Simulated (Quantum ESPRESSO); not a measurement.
# BaCo2As2: which magnetic order is lowest

A self-consistent run ends on one state, which hangs on the start. Several orders of BaCo2As2 are started in Quantum ESPRESSO and their energies compared.

Main program and level: Quantum ESPRESSO 7.5; PBE; plane waves with GBRV 1.5 PBE potentials, no spin-orbit coupling.

### Step 1. The starting structure

It takes space group I4/mmm (No. 139, tetragonal). Conventional cell: a = 4.002 Å, b = 4.002 Å, c = 12.391 Å, α = 90.00°, β = 90.00°, γ = 90.00°. Ba has 8 As at 3.43 Å and 8 Co at 3.69 Å nearest. Co has 4 As at 2.31 Å and 4 Co at 2.83 Å and 4 Ba at 3.69 Å nearest. Nearest to As lie 4 Co at 2.31 Å and 4 Ba at 3.43 Å. Farther neighbours are not listed.

The cell comes from Materials Project 2023-11-01, a database of computed structures, and need not be the stable phase.

### Step 2. Run 1, typed as ferro ++

The signs are those of the starting moments on the seeded atoms, the atoms that are given a moment.

The input, pw.in:

```
&CONTROL
  calculation = 'scf'
  prefix = 'pwscf'
  outdir = './tmp'
  pseudo_dir = './pseudo'
  disk_io = 'nowf'
/
&SYSTEM
  ibrav = 0
  celldm(1) = 8
  nat = 5
  ntyp = 3
  ecutwfc = 40
  ecutrho = 280
  nbnd = 39
  occupations = 'smearing'
  smearing = 'fd'
  degauss = 0.00367493
  nspin = 2
  starting_magnetization(1) = 0
  starting_magnetization(2) = 0.1176
  starting_magnetization(3) = 0
/
&ELECTRONS
  conv_thr = 1d-08
  electron_maxstep = 150
  mixing_beta = 0.3
/
ATOMIC_SPECIES
Ba    137.3270 ba_pbe_v1.uspp.F.UPF
Co     58.9332 co_pbe_v1.2.uspp.F.UPF
As     74.9216 as_pbe_v1.uspp.F.UPF
CELL_PARAMETERS alat
  -0.4726601509553    0.4726601509553    1.4634997264498
   0.4726601509553   -0.4726601509553    1.4634997264498
   0.4726601509553    0.4726601509553   -1.4634997264498
ATOMIC_POSITIONS crystal
Ba      0.0000000000    0.0000000000    0.0000000000
Co      0.7500000000    0.2500000000    0.5000000000
Co      0.2500000000    0.7500000000    0.5000000000
As      0.6570818800    0.6570818800    0.0000000000
As      0.3429181200    0.3429181200    0.0000000000
K_POINTS automatic
12 12 12 0 0 0
```

Command:

```sh
$ OMP_NUM_THREADS=1 mpirun -n 4 pw.x -nk 4 -in pw.in > pw.out
```

The log of the run:

```text
Program PWSCF v.7.5 starts

     Message from routine setup:
     using ibrav=0 with symmetry is DISCOURAGED, use correct ibrav instead

     K-points division:     npool     =       4
     Subspace diagonalization in iterative solution of the eigenvalue problem:

     G-vector sticks info
     --------------------
     sticks:   dense  smooth     PW     G-vecs:    dense   smooth      PW
     Sum        2791    1583    561                53007    22875    4781

     Using Slab Decomposition

     bravais-lattice index     =            0
     lattice parameter (alat)  =       8.0000  a.u.
     unit-cell volume          =     669.6079 (a.u.)^3
     number of atoms/cell      =            5
     number of atomic types    =            3
     number of electrons       =        54.00
     number of Kohn-Sham states=           39
     kinetic-energy cutoff     =      40.0000  Ry
     charge density cutoff     =     280.0000  Ry
     scf convergence threshold =      1.0E-08
     mixing beta               =       0.3000
     number of iterations used =            8  plain     mixing
     Exchange-correlation= SLA  PW   PBE  PBE
                           (   1   4   3   4   0   0   0)

     celldm(1)=   8.000000  celldm(2)=   0.000000  celldm(3)=   0.000000
     celldm(4)=   0.000000  celldm(5)=   0.000000  celldm(6)=   0.000000

     crystal axes: (cart. coord. in units of alat)
               a(1) = (  -0.472660   0.472660   1.463500 )
               a(2) = (   0.472660  -0.472660   1.463500 )
               a(3) = (   0.472660   0.472660  -1.463500 )

     reciprocal axes: (cart. coord. in units 2 pi/alat)
               b(1) = ( -0.000000  1.057843  0.341647 )
               b(2) = (  1.057843 -0.000000  0.341647 )
               b(3) = (  1.057843  1.057843  0.000000 )

     PseudoPot. # 1 for Ba read from file:
     ba_pbe_v1.uspp.F.UPF
     Pseudo is Ultrasoft + core correction, Zval = 10.0
     Generated by new atomic code, or converted to UPF format
     Using radial grid of  907 points,  7 beta functions with:
                l(1) =   0
                l(2) =   0
                l(3) =   1
                l(4) =   1
                l(5) =   2
                l(6) =   2
                l(7) =   3
     Q(r) pseudized with  6 coefficients,  rinner =    1.700   1.700   1.700
                                                       1.700   1.700   1.700
                                                       1.700

     PseudoPot. # 2 for Co read from file:
     co_pbe_v1.2.uspp.F.UPF
     Pseudo is Ultrasoft + core correction, Zval = 17.0
     Generated by new atomic code, or converted to UPF format
     Using radial grid of  863 points,  6 beta functions with:
                l(1) =   0
                l(2) =   0
                l(3) =   1
                l(4) =   1
                l(5) =   2
                l(6) =   2
     Q(r) pseudized with  8 coefficients,  rinner =    1.200   1.200   1.200
                                                       1.200   1.200

     PseudoPot. # 3 for As read from file:
     as_pbe_v1.uspp.F.UPF
     Pseudo is Ultrasoft + core correction, Zval =  5.0
     Generated by new atomic code, or converted to UPF format
     Using radial grid of  875 points,  6 beta functions with:
                l(1) =   0
                l(2) =   0
                l(3) =   1
                l(4) =   1
                l(5) =   2
                l(6) =   2
     Q(r) pseudized with  8 coefficients,  rinner =    1.300   1.300   1.300
                                                       1.300   1.300

     atomic species   valence    mass     pseudopotential
     Ba               10.00   137.32700     Ba( 1.00)
     Co               17.00    58.93320     Co( 1.00)
     As                5.00    74.92160     As( 1.00)

     Starting magnetic structure
     atomic species   magnetization
     Ba              0.000
     Co              0.118
     As              0.000

     16 Sym. Ops., with inversion, found

   Cartesian axes

     site n.     atom                  positions (alat units)
         1        Ba     tau(   1) = (   0.0000000   0.0000000   0.0000000  )
         2        Co     tau(   2) = (   0.0000000   0.4726602   0.7317499  )
         3        Co     tau(   3) = (   0.4726602   0.0000000   0.7317499  )
         4        As     tau(   4) = (  -0.0000000   0.0000000   1.9232783  )
         5        As     tau(   5) = (   0.0000000   0.0000000   1.0037211  )

     number of k points=   163  Fermi-Dirac smearing, width (Ry)=  0.0037

     Number of k-points >= 100: set verbosity='high' to print them.

     Dense  grid:    53007 G-vectors     FFT dimensions: (  72,  72,  72)

     Smooth grid:    22875 G-vectors     FFT dimensions: (  54,  54,  54)

     Check: negative core charge=   -0.000011
     Generating pointlists ...
     new r_m :   0.3347 (alat units)  2.6773 (a.u.) for type    1
     new r_m :   0.2249 (alat units)  1.7996 (a.u.) for type    2
     new r_m :   0.2249 (alat units)  1.7996 (a.u.) for type    3

     Initial potential from superposition of free atoms

     starting charge      51.9845, renormalised to      54.0000

     negative rho (up, down):  4.902E-02 4.902E-02
     Starting wfcs are   47 randomized atomic wfcs

     Self-consistent Calculation

     iteration #  1     ecut=    40.00 Ry     beta= 0.30
     Davidson diagonalization with overlap
     ethr =  1.00E-02,  avg # of iterations =  4.1

     negative rho (up, down):  4.509E-02 4.458E-02

     total energy              =    -739.41765651 Ry
     estimated scf accuracy    <      22.51139251 Ry

     total magnetization       =     2.17 Bohr mag/cell
     absolute magnetization    =     2.97 Bohr mag/cell

     iteration #  2     ecut=    40.00 Ry     beta= 0.30
     Davidson diagonalization with overlap
     ethr =  1.00E-02,  avg # of iterations =  3.0

     negative rho (up, down):  4.444E-02 4.399E-02

     total energy              =    -747.00697606 Ry
     estimated scf accuracy    <      31.75296598 Ry

     total magnetization       =     0.15 Bohr mag/cell
     absolute magnetization    =     0.22 Bohr mag/cell

     iteration #  3     ecut=    40.00 Ry     beta= 0.30
     Davidson diagonalization with overlap
     ethr =  1.00E-02,  avg # of iterations =  2.0

     negative rho (up, down):  4.405E-02 4.370E-02

     total energy              =    -747.24799755 Ry
     estimated scf accuracy    <       5.14480083 Ry

     total magnetization       =     0.53 Bohr mag/cell
     absolute magnetization    =     0.86 Bohr mag/cell

     [... further iterations left out ...]

     iteration # 15     ecut=    40.00 Ry     beta= 0.30
     Davidson diagonalization with overlap
     ethr =  1.03E-08,  avg # of iterations =  4.0

     negative rho (up, down):  4.254E-02 4.275E-02

     total energy              =    -748.01210791 Ry
     estimated scf accuracy    <       0.00000099 Ry

     total magnetization       =     1.16 Bohr mag/cell
     absolute magnetization    =     1.27 Bohr mag/cell

     iteration # 16     ecut=    40.00 Ry     beta= 0.30
     Davidson diagonalization with overlap
     ethr =  1.84E-09,  avg # of iterations =  2.8

     negative rho (up, down):  4.254E-02 4.275E-02

     total energy              =    -748.01210817 Ry
     estimated scf accuracy    <       0.00000013 Ry

     total magnetization       =     1.16 Bohr mag/cell
     absolute magnetization    =     1.27 Bohr mag/cell

     iteration # 17     ecut=    40.00 Ry     beta= 0.30
     Davidson diagonalization with overlap
     ethr =  2.50E-10,  avg # of iterations =  3.5

     negative rho (up, down):  4.254E-02 4.275E-02

     total energy              =    -748.01210819 Ry
     estimated scf accuracy    <       0.00000004 Ry

     total magnetization       =     1.16 Bohr mag/cell
     absolute magnetization    =     1.27 Bohr mag/cell

     iteration # 18     ecut=    40.00 Ry     beta= 0.30
     Davidson diagonalization with overlap
     ethr =  6.94E-11,  avg # of iterations =  2.5

     negative rho (up, down):  4.254E-02 4.275E-02

     Magnetic moment per site  (integrated on atomic sphere of radius R)
     atom   1 (R=0.335)  charge=  7.9660  magn=  0.0167
     atom   2 (R=0.225)  charge= 15.2613  magn=  0.5624
     atom   3 (R=0.225)  charge= 15.2613  magn=  0.5624
     atom   4 (R=0.225)  charge=  2.3922  magn= -0.0034
     atom   5 (R=0.225)  charge=  2.3922  magn= -0.0034

     End of self-consistent calculation

     Number of k-points >= 100: set verbosity='high' to print the bands.

     the Fermi energy is    11.4303 ev

!    total energy              =    -748.01210820 Ry
     estimated scf accuracy    <          1.8E-09 Ry
     smearing contrib. (-TS)   =      -0.00197582 Ry
     internal energy E=F+TS    =    -748.01013238 Ry

     The total energy is F=E-TS. E is the sum of the following terms:
     one-electron contribution =    -602.44662375 Ry
     hartree contribution      =     325.91956514 Ry
     xc contribution           =    -156.54045356 Ry
     ewald contribution        =    -314.94262020 Ry

     total magnetization       =     1.16 Bohr mag/cell
     absolute magnetization    =     1.27 Bohr mag/cell

     convergence has been achieved in  18 iterations

=------------------------------------------------------------------------------=
   JOB DONE.
=------------------------------------------------------------------------------=
```

Wall time 13 min (4 MPI ranks of Arm Neoverse V1, shared host); peak memory 1.3 GiB.

Spin moment in the atom's sphere by atom:

```csv
atom,spin moment in the atom's sphere (μB)
Ba1,0.017
Co2,0.562
Co3,0.562
As4,-0.003
As5,-0.003
```

Read from the output:

* smearing term TS: 0.02688 eV
* magnetization: 1.159 μB
* absolute magnetization: 1.274 μB
* final state: ferromagnetic

Spin density in the ac plane of the conventional cell at fractional y = 0.000, with atoms of Ba and Co and As within 0.2 Å of it.

Ten even steps from '_' (0.0 e/Å³) to '@' (1.2 e/Å³), each cell a mean:
```
____________________________
____________________________
____________________________
____________________________
____________________________
____________++@@--__________
____________--++..__________
____________________________
____________________________
____________________________
____________________________
____________________________
____________________________
____________________________
____________________________
____________________________
____________________________
____________**@@--__________
____________--++..__________
____________________________
____________________________
____________________________
____________________________
____________________________
```
Columns run along a (4.0 Å), rows up along c (12.4 Å), edges of the conventional cell, whose origin can differ from the input's. Atoms in or near the plane, at fractional coordinates: Ba at (0.00, 0.00), Co at (0.50, 0.75), Co at (0.50, 0.25), As at (0.00, 0.66), As at (0.00, 0.34).

Valence density in the ac plane of the conventional cell at fractional y = 0.000, with atoms of Ba and Co and As within 0.2 Å of it. It is the smooth field of the valence electrons, not physical close to the nuclei.

Ten steps, logarithmic in the rise over the least value, from '_' (-1 e/Å³) to '@' (33 e/Å³), each cell a mean:
```
::--==--::::::::::::--====--
==----::::::::::::::::------
::::::::::::::::::::::::::::
::::::::::::::::::::::::::::
::::::::::--++++==--::::::::
::::::::--**@@@@%%++--::::::
----------++%%@@##==--------
--------------==------------
==::----::::::::::::--------
------::::::::::::::::------
::::::::::::::::::::::::::::
::::::::::::::::::::::::::::
::::::::::::::::::::::::::::
--::::::::::::::::::::::::--
--------::::::::::::::------
==--------::::::::::----::--
------------++++==----------
----------**@@@@%%++--------
::::::::--++%%@@##==--::::::
::::::::::----==----::::::::
::::::::::::::::::::::::::::
--::::::::::::::::::::::::--
====----::::::::::::::----==
__--==----::::::::::--====::
```
Columns run along a (4.0 Å), rows up along c (12.4 Å), edges of the conventional cell, whose origin can differ from the input's. Atoms in or near the plane, at fractional coordinates: Ba at (0.00, 0.00), Co at (0.50, 0.75), Co at (0.50, 0.25), As at (0.00, 0.66), As at (0.00, 0.34).

(Part 1 of 3 ends here.)

[Logs and program files are shortened in this print: banners, set-up blocks, solver, clock and traceback lines can be left out without a mark of their own.]

[Logs are printed without paths, hosts, clocks, repeated set-up lines and the standing remarks that a program may print on its own settings, such as how far it seeks lower states.]

[Hosts, paths, dates, database ids (printed as entryN), source tags and the programs' standing remarks are cut or masked in the printed files.]

[Where a cell is said to come from a database of computed structures, the database is the Materials Project.]
